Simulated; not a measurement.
# Angle-resolved view of the (100) face of hcp Ru (12-atom slab)

Aim: the bands that angle-resolved photoemission would see on the (100) face of hcp Ru (12-atom slab), and the vacuum level.

From the literature, measured:
- Work function, clean surface: 5.1 eV (clean surface, handbook value; literature value cited from another work). Quoted in “Oxygen adsorption on the Ru (10 bar 1 0) surface: Anomalous coverage dependence”, 1997, arxiv:cond-mat/9711105.
- Relaxation, d12 change relative to bulk, clean short termination: -10 % (LEED I-V analysis; clean single crystal, measured hot to avoid hydrogen; 430 K; from LEED I-V fit at 430 K to avoid hydrogen; thermal and zero-point effects not removed). “Oxygen adsorption on the Ru (10 bar 1 0) surface: Anomalous coverage dependence”, 1997, arxiv:cond-mat/9711105.

Calculated with an electronic-structure code; DFT, PBEsol, plane-wave PAW, default files, scalar-relativistic.

### 1. The structure

The cell holds 12 atoms: 12 Ru. Its edges and angles: a = 2.706 Å, b = 4.282 Å, c = 25.498 Å, α = 90.0°, β = 90.0°, γ = 90.0°. It derives from Ru. How the cell was made: stoichiometric; both faces alike. Regions: L1, 1 atom (1 Ru); L2, 1 atom (1 Ru); L3, 1 atom (1 Ru); mid, 4 atoms (4 Ru); rest, 5 atoms (5 Ru). Vacuum lies along c.

### 2. Relaxing the atoms

The cut or typed positions aren't at rest, and spectra shift with geometry, so the relaxation comes first. 4 atoms are held to stand for the bulk.

File input.yaml:

```yaml
crystal:
  lattice:
    - [2.7058, 0.0, 0.0]
    - [0.0, 4.2819, 0.0]
    - [0.0, 0.0, 25.4975548671]
  atoms:
    - { symbol: Ru, position: [1.0, 0.25, 0.745073595] }
    - { symbol: Ru, position: [0.5, 0.75, 0.714439396] }
    - { symbol: Ru, position: [0.5, 0.25, 0.653170997] }
    - { symbol: Ru, position: [1.0, 0.75, 0.622536797] }
    - { symbol: Ru, position: [0.0, 0.25, 0.561268399] }
    - { symbol: Ru, position: [0.5, 0.75, 0.530634199] }
    - { symbol: Ru, position: [0.5, 0.25, 0.469365801] }
    - { symbol: Ru, position: [0.0, 0.75, 0.438731601] }
    - { symbol: Ru, position: [0.0, 0.25, 0.377463203] }
    - { symbol: Ru, position: [0.5, 0.75, 0.346829003] }
    - { symbol: Ru, position: [0.5, 0.25, 0.285560604] }
    - { symbol: Ru, position: [1.0, 0.75, 0.254926405] }
kpoints:
  mp_grid: { grid: [12, 8, 1] }
scf:
  occupations: { method: fermi_dirac, width: 0.05 }
  n_extra_bands: 11
hamiltonian:
  xc: pbesol
  pseudopotentials: { kind: paw }
output:
  forces: true
  write_potential: true
  volumetric_format: []
relax:
  f_tol: 0.03
  max_steps: 45
  constraints: [{ sites: [4, 5, 6, 7] }]
```

The run is started by

```bash
$ dft run input.yaml --threads 4 --pin off --max-ram 12288MiB --backend cpu --events-out ev --progress --plain --runs-dir out
```

Numbers of over 12 decimals in the logs are rounded to 6 here.

Output:

```text
scf.n_extra_bands = 11 over 96 filled bands (N_el = 192.0): the run solves 107 bands
Engine: dft, aarch64-unknown-linux-gnu
Pseudopotentials: kind: paw
Pseudopotential: Ru, paw, valence charge 16, recommended cutoff 420 eV (normal), Ru.paw
Functional definition: PBEsol
  exchange = pbesol_x
  correlation = pbesol_c
Crystal: 12 atoms, lattice volume = 295.414 Å³
Basis set: ecut = 420 eV, 5807 PW (Γ), exchange–correlation on 40×60×360 points (8 copies of the dense FFT grid, shifted against one another)
Bands: 107, of which v1, the nominal top of the filled ones, is band 96 counted from 1 (95 counted from 0)
Symmetry: 8 space group operations
Space group: Pmma (ITA 51), of the structure as read, at distance tolerance 6.7e-5 Å
k-points: 35 of 96
Non-local potential: Ru, projectors of the file, l = 0: 3, l = 1: 2, l = 2: 2, l = 3: 1
PAW form: soft (Blöchl's): semilocal exchange-correlation on the pseudo side does not see the compensation charge
PAW frozen core: Ru, regenerated for the run's functional, and the local potential with it (the file was generated under x = pbe(κ = 0.804, μ = 0.219515), c = pbe(β = 0.066725))
PAW one-centre angular grid: Ru, 590 points (default); XC on 64 Gauss nodes
Initial density: superposition of atomic densities (neutral atoms: chi_scale 0, normalization atom), corrected by the library's trained network
Initial wavefunctions: pseudopotential atomic-orbital guess
Functional: x = pbesol(κ = 0.804, μ = 0.123457), c = pbesol(β = 0.046)
SCF iter   1: F=—  HF=-69793.040400 eV  |F-HF|=—  |Δ(HF+E_count)|=         —  Δρ=1.27e-2  dr2=1.98e0  ethr=1.77e-3  ⟨swp⟩=6.8  Hψ=15040  notcnv=0
preconditioner: auto → LDOS  [metal: Δε(μ)=0.005 eV  Ē_g=3.897 eV  σ=0.050 eV  W_gap=0.03  n_scr=72 (ndim 8)  ℏωp=21.2 eV  f_vac=0.400  D(μ)=15.00/eV (n_scr^D=154)  β→1.0]
SCF iter   2: F=—  HF=-69793.021753 eV  |F-HF|=—  |Δ(HF+E_count)|=   1.86e-2  Δρ=8.74e-3  dr2=1.97e-1  ethr=1.03e-3  ⟨swp⟩=2.4  Hψ=6256  notcnv=0  defer=6
SCF iter   3: F=—  HF=-69792.968882 eV  |F-HF|=—  |Δ(HF+E_count)|=   5.29e-2  Δρ=2.31e-3  dr2=2.21e-2  ethr=1.03e-4  ⟨swp⟩=3.2  Hψ=8694  notcnv=0  defer=6
SCF iter   4: F=—  HF=-69792.963738 eV  |F-HF|=—  |Δ(HF+E_count)|=   5.14e-3  Δρ=5.34e-4  dr2=1.05e-3  ethr=1.15e-5  ⟨swp⟩=2.4  Hψ=6063  notcnv=0  defer=6
SCF iter   5: F=—  HF=-69792.963693 eV  |F-HF|=—  |Δ(HF+E_count)|=   4.54e-5  Δρ=1.61e-4  dr2=1.47e-4  ethr=5.45e-7  ⟨swp⟩=2.4  Hψ=6779  notcnv=0  defer=6
SCF iter   6: F=—  HF=-69792.963715 eV  |F-HF|=—  |Δ(HF+E_count)|=   2.23e-5  Δρ=6.71e-5  dr2=6.38e-5  ethr=7.66e-8  ⟨swp⟩=2.5  Hψ=5775  notcnv=0  defer=6
SCF iter   7: F=-69792.963711 eV  HF=-69792.963711 eV  |F-HF|=3.49e-7  |Δ(HF+E_count)|=   4.73e-6  Δρ=2.47e-5  dr2=3.45e-6  ethr=1.17e-8  ⟨swp⟩=12.0  Hψ=38027  notcnv=0
SCF 1 converged in 7 iterations: F = -69792.963711 eV  dr2 = 3.45e-6
  greatest PAW one-centre occupation: 0.999 electrons in one spin orbital (limit 2), on the Ru atom at site 11 (counted from 0), in its partial waves of l = 0
relax step   1: F+E_penalty+E_count = -69792.96371095 eV  Δ(F+E_penalty+E_count) = +0.000e0 eV  max|allowed force component| = 1.206e0 eV/Å  Δτ_max = 0.0000 Å  (7 SCF iters, dr2 threshold 2.25e-5 eV, accepted)
Initial density: handed on by an earlier stage of this run
Initial wavefunctions: those handed on with the density
iter 1 solved again at ethr=1.13e-3 eV; its pass at ethr=3.10e-3 eV (dr2=2.17e0 eV) is discarded
SCF iter   1: F=—  HF=-69793.273280 eV  |F-HF|=—  |Δ(HF+E_count)|=         —  Δρ=1.67e-2  dr2=2.07e0  ethr=1.13e-3  ⟨swp⟩=1.9  Hψ=12940  notcnv=0  defer=4
preconditioner: auto → LDOS  [metal: Δε(μ)=0.006 eV  Ē_g=4.005 eV  σ=0.050 eV  W_gap=0.03  n_scr=72 (ndim 8)  ℏωp=21.2 eV  f_vac=0.411  D(μ)=15.00/eV (n_scr^D=154)  β→1.0]
SCF iter   2: F=—  HF=-69793.177490 eV  |F-HF|=—  |Δ(HF+E_count)|=   9.58e-2  Δρ=7.98e-3  dr2=1.74e-1  ethr=1.08e-3  ⟨swp⟩=2.7  Hψ=5650  notcnv=0  defer=4
SCF iter   3: F=—  HF=-69793.153781 eV  |F-HF|=—  |Δ(HF+E_count)|=   2.37e-2  Δρ=3.90e-3  dr2=7.15e-2  ethr=9.07e-5  ⟨swp⟩=3.2  Hψ=9048  notcnv=0  defer=3
SCF iter   4: F=—  HF=-69793.142498 eV  |F-HF|=—  |Δ(HF+E_count)|=   1.13e-2  Δρ=1.36e-3  dr2=8.00e-3  ethr=3.72e-5  ⟨swp⟩=2.1  Hψ=5978  notcnv=0  defer=4
SCF iter   5: F=—  HF=-69793.141646 eV  |F-HF|=—  |Δ(HF+E_count)|=   8.52e-4  Δρ=3.34e-4  dr2=5.36e-4  ethr=4.17e-6  ⟨swp⟩=2.2  Hψ=5689  notcnv=0  defer=4
SCF iter   6: F=—  HF=-69793.141816 eV  |F-HF|=—  |Δ(HF+E_count)|=   1.71e-4  Δρ=1.03e-4  dr2=4.21e-5  ethr=2.79e-7  ⟨swp⟩=2.9  Hψ=7145  notcnv=0  defer=4
SCF iter   7: F=-69793.141842 eV  HF=-69793.141841 eV  |F-HF|=8.53e-7  |Δ(HF+E_count)|=   2.47e-5  Δρ=2.75e-5  dr2=2.46e-6  ethr=2.19e-8  ⟨swp⟩=14.1  Hψ=40296  notcnv=0
SCF 2 converged in 7 iterations: F = -69793.141842 eV  dr2 = 2.46e-6
  Residual-converged pass: ⟨swp⟩=1.1  Hψ=3887  notcnv=0  max |occ|·‖R‖ = 7.1e-9 eV (tolerance 1.0e-8 eV)  dr2=2.46e-6  dr2_onsite=9.39e-8  max |Δocc| = 7.4e-11
relax step   2: F+E_penalty+E_count = -69793.14184180 eV  Δ(F+E_penalty+E_count) = -1.781e-1 eV  max|allowed force component| = 4.335e-1 eV/Å  Δτ_max = 0.1999 Å  (7 SCF iters, dr2 threshold 9.09e-5 eV, accepted)
SCF iter   1: F=—  HF=-69793.164701 eV  |F-HF|=—  |Δ(HF+E_count)|=         —  Δρ=3.16e-3  dr2=4.78e-2  ethr=4.11e-4  ⟨swp⟩=2.5  Hψ=5975  notcnv=0  defer=3
preconditioner: auto → LDOS  [metal: Δε(μ)=0.001 eV  Ē_g=3.975 eV  σ=0.050 eV  W_gap=0.01  n_scr=72 (ndim 8)  ℏωp=21.2 eV  f_vac=0.410  D(μ)=15.22/eV (n_scr^D=158)  β→1.0]
SCF iter   2: F=—  HF=-69793.161553 eV  |F-HF|=—  |Δ(HF+E_count)|=   3.15e-3  Δρ=1.60e-3  dr2=7.58e-3  ethr=2.49e-5  ⟨swp⟩=2.1  Hψ=6211  notcnv=0  defer=3
SCF iter   3: F=—  HF=-69793.160012 eV  |F-HF|=—  |Δ(HF+E_count)|=   1.54e-3  Δρ=6.38e-4  dr2=1.91e-3  ethr=3.95e-6  ⟨swp⟩=2.8  Hψ=7320  notcnv=0  defer=3
SCF iter   4: F=—  HF=-69793.159681 eV  |F-HF|=—  |Δ(HF+E_count)|=   3.32e-4  Δρ=2.01e-4  dr2=1.74e-4  ethr=9.95e-7  ⟨swp⟩=2.6  Hψ=6243  notcnv=0  defer=3
SCF iter   5: F=-69793.159662 eV  HF=-69793.159665 eV  |F-HF|=2.25e-6  |Δ(HF+E_count)|=   1.59e-5  Δρ=5.26e-5  dr2=1.14e-5  ethr=6.12e-9  ⟨swp⟩=12.8  Hψ=40180  notcnv=0
SCF 3 converged in 5 iterations: F = -69793.159662 eV  dr2 = 1.14e-5
relax step   3: F+E_penalty+E_count = -69793.15966248 eV  Δ(F+E_penalty+E_count) = -1.782e-2 eV  max|allowed force component| = 1.681e-2 eV/Å  Δτ_max = 0.0391 Å  (5 SCF iters, dr2 threshold 1.17e-5 eV, accepted)
iter 1 solved again at ethr=5.96e-9 eV; its pass at ethr=3.10e-3 eV (dr2=1.14e-5 eV) is discarded
SCF iter   1: F=—  HF=-69793.159817 eV  |F-HF|=—  |Δ(HF+E_count)|=         —  Δρ=5.26e-5  dr2=1.15e-5  ethr=5.96e-9  ⟨swp⟩=1.2  Hψ=9292  notcnv=0  defer=3
preconditioner: auto → LDOS  [metal: Δε(μ)=0.002 eV  Ē_g=3.974 eV  σ=0.050 eV  W_gap=0.01  n_scr=72 (ndim 8)  ℏωp=21.2 eV  f_vac=0.410  D(μ)=15.31/eV (n_scr^D=158)  β→1.0]
SCF iter   2: F=—  HF=-69793.159670 eV  |F-HF|=—  |Δ(HF+E_count)|=   1.47e-4  Δρ=2.54e-5  dr2=3.26e-6  ethr=5.96e-9  ⟨swp⟩=2.1  Hψ=5553  notcnv=0  defer=3
SCF iter   3: F=—  HF=-69793.159670 eV  |F-HF|=—  |Δ(HF+E_count)|=   3.89e-7  Δρ=1.79e-5  dr2=2.73e-6  ethr=1.70e-9  ⟨swp⟩=2.9  Hψ=6804  notcnv=0  defer=3
SCF iter   4: F=-69793.159670 eV  HF=-69793.159670 eV  |F-HF|=1.27e-8  |Δ(HF+E_count)|=   3.93e-7  Δρ=3.58e-6  dr2=4.77e-8  ethr=5.21e-11  ⟨swp⟩=10.5  Hψ=35497  notcnv=0
SCF 4 converged in 4 iterations: F = -69793.159670 eV  dr2 = 4.77e-8
relax step   4: F+E_penalty+E_count = -69793.15967002 eV  Δ(F+E_penalty+E_count) = -7.541e-6 eV  max|allowed force component| = 1.644e-2 eV/Å  Δτ_max = 0.0000 Å  (4 SCF iters, accepted)
NSCF: frozen V_eff on 35 k-points
the search or the solves at the SCF's close seem to have found levels that the self-consistency loop had missed (the run counts 2). By its estimate they hold 3.48e-10 electrons. The energies and the density leave them out; if the run goes on with those levels, later outputs use occupations computed again with them
WARN: The output density's exchange-correlation potential varies sharply where the density is thin. Do not read a vacuum level from v_tot or v_xc, or from such a field of the output density. On a cell that repeats whose density bears no net charge and no dipole along the vacuum's axis use v_es (v_loc + v_h of the components); under efield.dipole_correction with no amplitude use v_es + v_field, which holds any externa [...]
SCF converged after 4 iterations
Free energy (F): -69793.159670 eV
Harris-Foulkes:  -69793.159670 eV  (|F-HF|=1.27e-8)
Internal energy: -69793.036293 eV  (E = F + TS)
E sigma→0 (E₀):  -69793.097981 eV
Entropy (-TS):   -0.123377 eV (-10.281 meV/atom)
Fermi energy:    10.755796 eV
--- Per-component energies (eV) ---
  E_band       = -3077.159908
  E_kinetic    = 6167.155131
  E_local      = -272707.772127  (includes V_loc(G=0)·N_el)
  E_nonlocal   = 4141.429228
  E_hartree    = 132425.704716
  E_xc         = -2269.276294
  E_vxc        = -2858.226410  (∫ρ·V_xc dr)
  E_paw        = -40794.617124  (= ΣΔE_a)
  E_vpaw       = -2671.212250  (= ΣTr[D̂ρ^β])
  E_aug_tail   = -0.002532  (compensation charges beyond the density's cutoff)
  E_ewald      = 103241.303157
  E_core_change = 3.039552  (= ΣΔE_core)
  E_smearing   = -0.123377  (= −TS)
  E_closure    = 0.000000  (closes the sum)
  Σ components = -69793.159670   (vs F -69793.159670, Δ=0.00e0)
--- Forces (eV/Å), atoms counted from 1 ---
  atom   1  Ru    -0.00000000     0.00000000     0.00667382
  atom   2  Ru    -0.00000000     0.00000000     0.01637487
  atom   3  Ru     0.00000000     0.00000000    -0.01644328
  atom   4  Ru     0.00000000    -0.00000000    -0.00873543
  atom   5  Ru     0.00000000     0.00000000    -0.34946241
  atom   6  Ru     0.00000000     0.00000000    -0.01346214
  atom   7  Ru    -0.00000000    -0.00000000     0.01346214
  atom   8  Ru    -0.00000000    -0.00000000     0.34946241
  atom   9  Ru    -0.00000000     0.00000000     0.00873543
  atom  10  Ru    -0.00000000    -0.00000000     0.01644328
  atom  11  Ru     0.00000000    -0.00000000    -0.01637487
  atom  12  Ru     0.00000000    -0.00000000    -0.00667382
  max |Σ_I F_I| component: 7.63e-17 eV/Å
--- Band table (eV; the first three rows and the last of 35) ---
  k-point 0: bands = [... 92 lower, 9.5563, 9.5856, 9.7763, 9.8481, 9.8706, 9.9670, 10.1358, 10.6592, ... 7 higher]
  k-point 1: bands = [... 92 lower, 9.6935, 9.8702, 9.8705, 9.9614, 10.1795, 10.4920, 10.5288, 10.6335, ... 7 higher]
  k-point 2: bands = [... 92 lower, 10.0571, 10.1518, 10.2894, 10.5246, 10.5658, 10.6003, 10.6894, 10.7630, ... 7 higher]
  k-point 34: bands = [... 92 lower, 11.2853, 11.2853, 11.4768, 11.4768, 11.6156, 11.6156, 12.0953, 12.0953, ... 7 higher]
--- Relaxed structure (4 steps of the walk, 4 accepted, 0 SCFs on fresh bases) ---
  F+E_penalty+E_count = -69793.15967002 eV   max|allowed force component| = 1.644e-2 eV/Å
  atoms:
    - { symbol: Ru, position: [1.000000, 0.25, 0.738763] }
    - { symbol: Ru, position: [0.500000, 0.75, 0.712689] }
    - { symbol: Ru, position: [0.500000, 0.25, 0.652608] }
    - { symbol: Ru, position: [1.000000, 0.75, 0.622388] }
    - { symbol: Ru, position: [0.0, 0.25, 0.561268399] }
    - { symbol: Ru, position: [0.500000, 0.75, 0.530634199] }
    - { symbol: Ru, position: [0.500000, 0.25, 0.469365801] }
    - { symbol: Ru, position: [0.0, 0.75, 0.438732] }
    - { symbol: Ru, position: [0, 0.25, 0.377612] }
    - { symbol: Ru, position: [0.500000, 0.75, 0.347392] }
    - { symbol: Ru, position: [0.500000, 0.25, 0.287311] }
    - { symbol: Ru, position: [1.000000, 0.75, 0.261237] }
```

Wall time 70 s (4 threads of Arm Neoverse V1, shared host); peak memory 1.4 GiB.

The steps of the relaxation:

```
step  energy less that of the first step (eV)  largest force component (eV/Å)
   1                                   0.0000                          1.2059
   2                                  -0.1781                          0.4335
   3                                  -0.1960                          0.0168
   4                                  -0.1960                          0.0164
```

The run keeps the 8 symmetry operations that it works with, so distortions that break them were not tested.

The atoms that moved most (Å):

| atom | dx | dy | dz | length |
| --- | --- | --- | --- | --- |
| Ru12 | 0.000 | 0.000 | 0.161 | 0.161 |
| Ru1 | 0.000 | 0.000 | -0.161 | 0.161 |
| Ru11 | 0.000 | 0.000 | 0.045 | 0.045 |
| Ru2 | 0.000 | 0.000 | -0.045 | 0.045 |
| Ru3 | 0.000 | 0.000 | -0.014 | 0.014 |
| Ru10 | 0.000 | 0.000 | 0.014 | 0.014 |

This step gave:

```yaml
free_energy: -69793.1597 eV
energy_at_zero_smearing: -69793.0980 eV
smearing_term_ts: 0.1234 eV
fermi_energy: 10.76 eV
symmetry_operations: 8
work_function_upper_face: 4.917 eV
work_function_lower_face: 4.917 eV
```

The relaxation ends 16 meV an atom lower, with a largest force component of 0.016 eV/Å on the free atoms.

(Part 1 of 3 ends here.)

[Logs are printed without paths, hosts, clocks, repeated set-up lines and the standing remarks that a program may print on its own settings, such as how far it seeks lower states.]

[Hosts, paths, dates, database ids (printed as entryN), source tags and the programs' standing remarks are cut or masked in the printed files.]

[Maps of the electrostatic potential energy from the program leave out the sawtooth potential of an applied field or a dipole correction, so their vacuum need not be flat; work functions include it.]
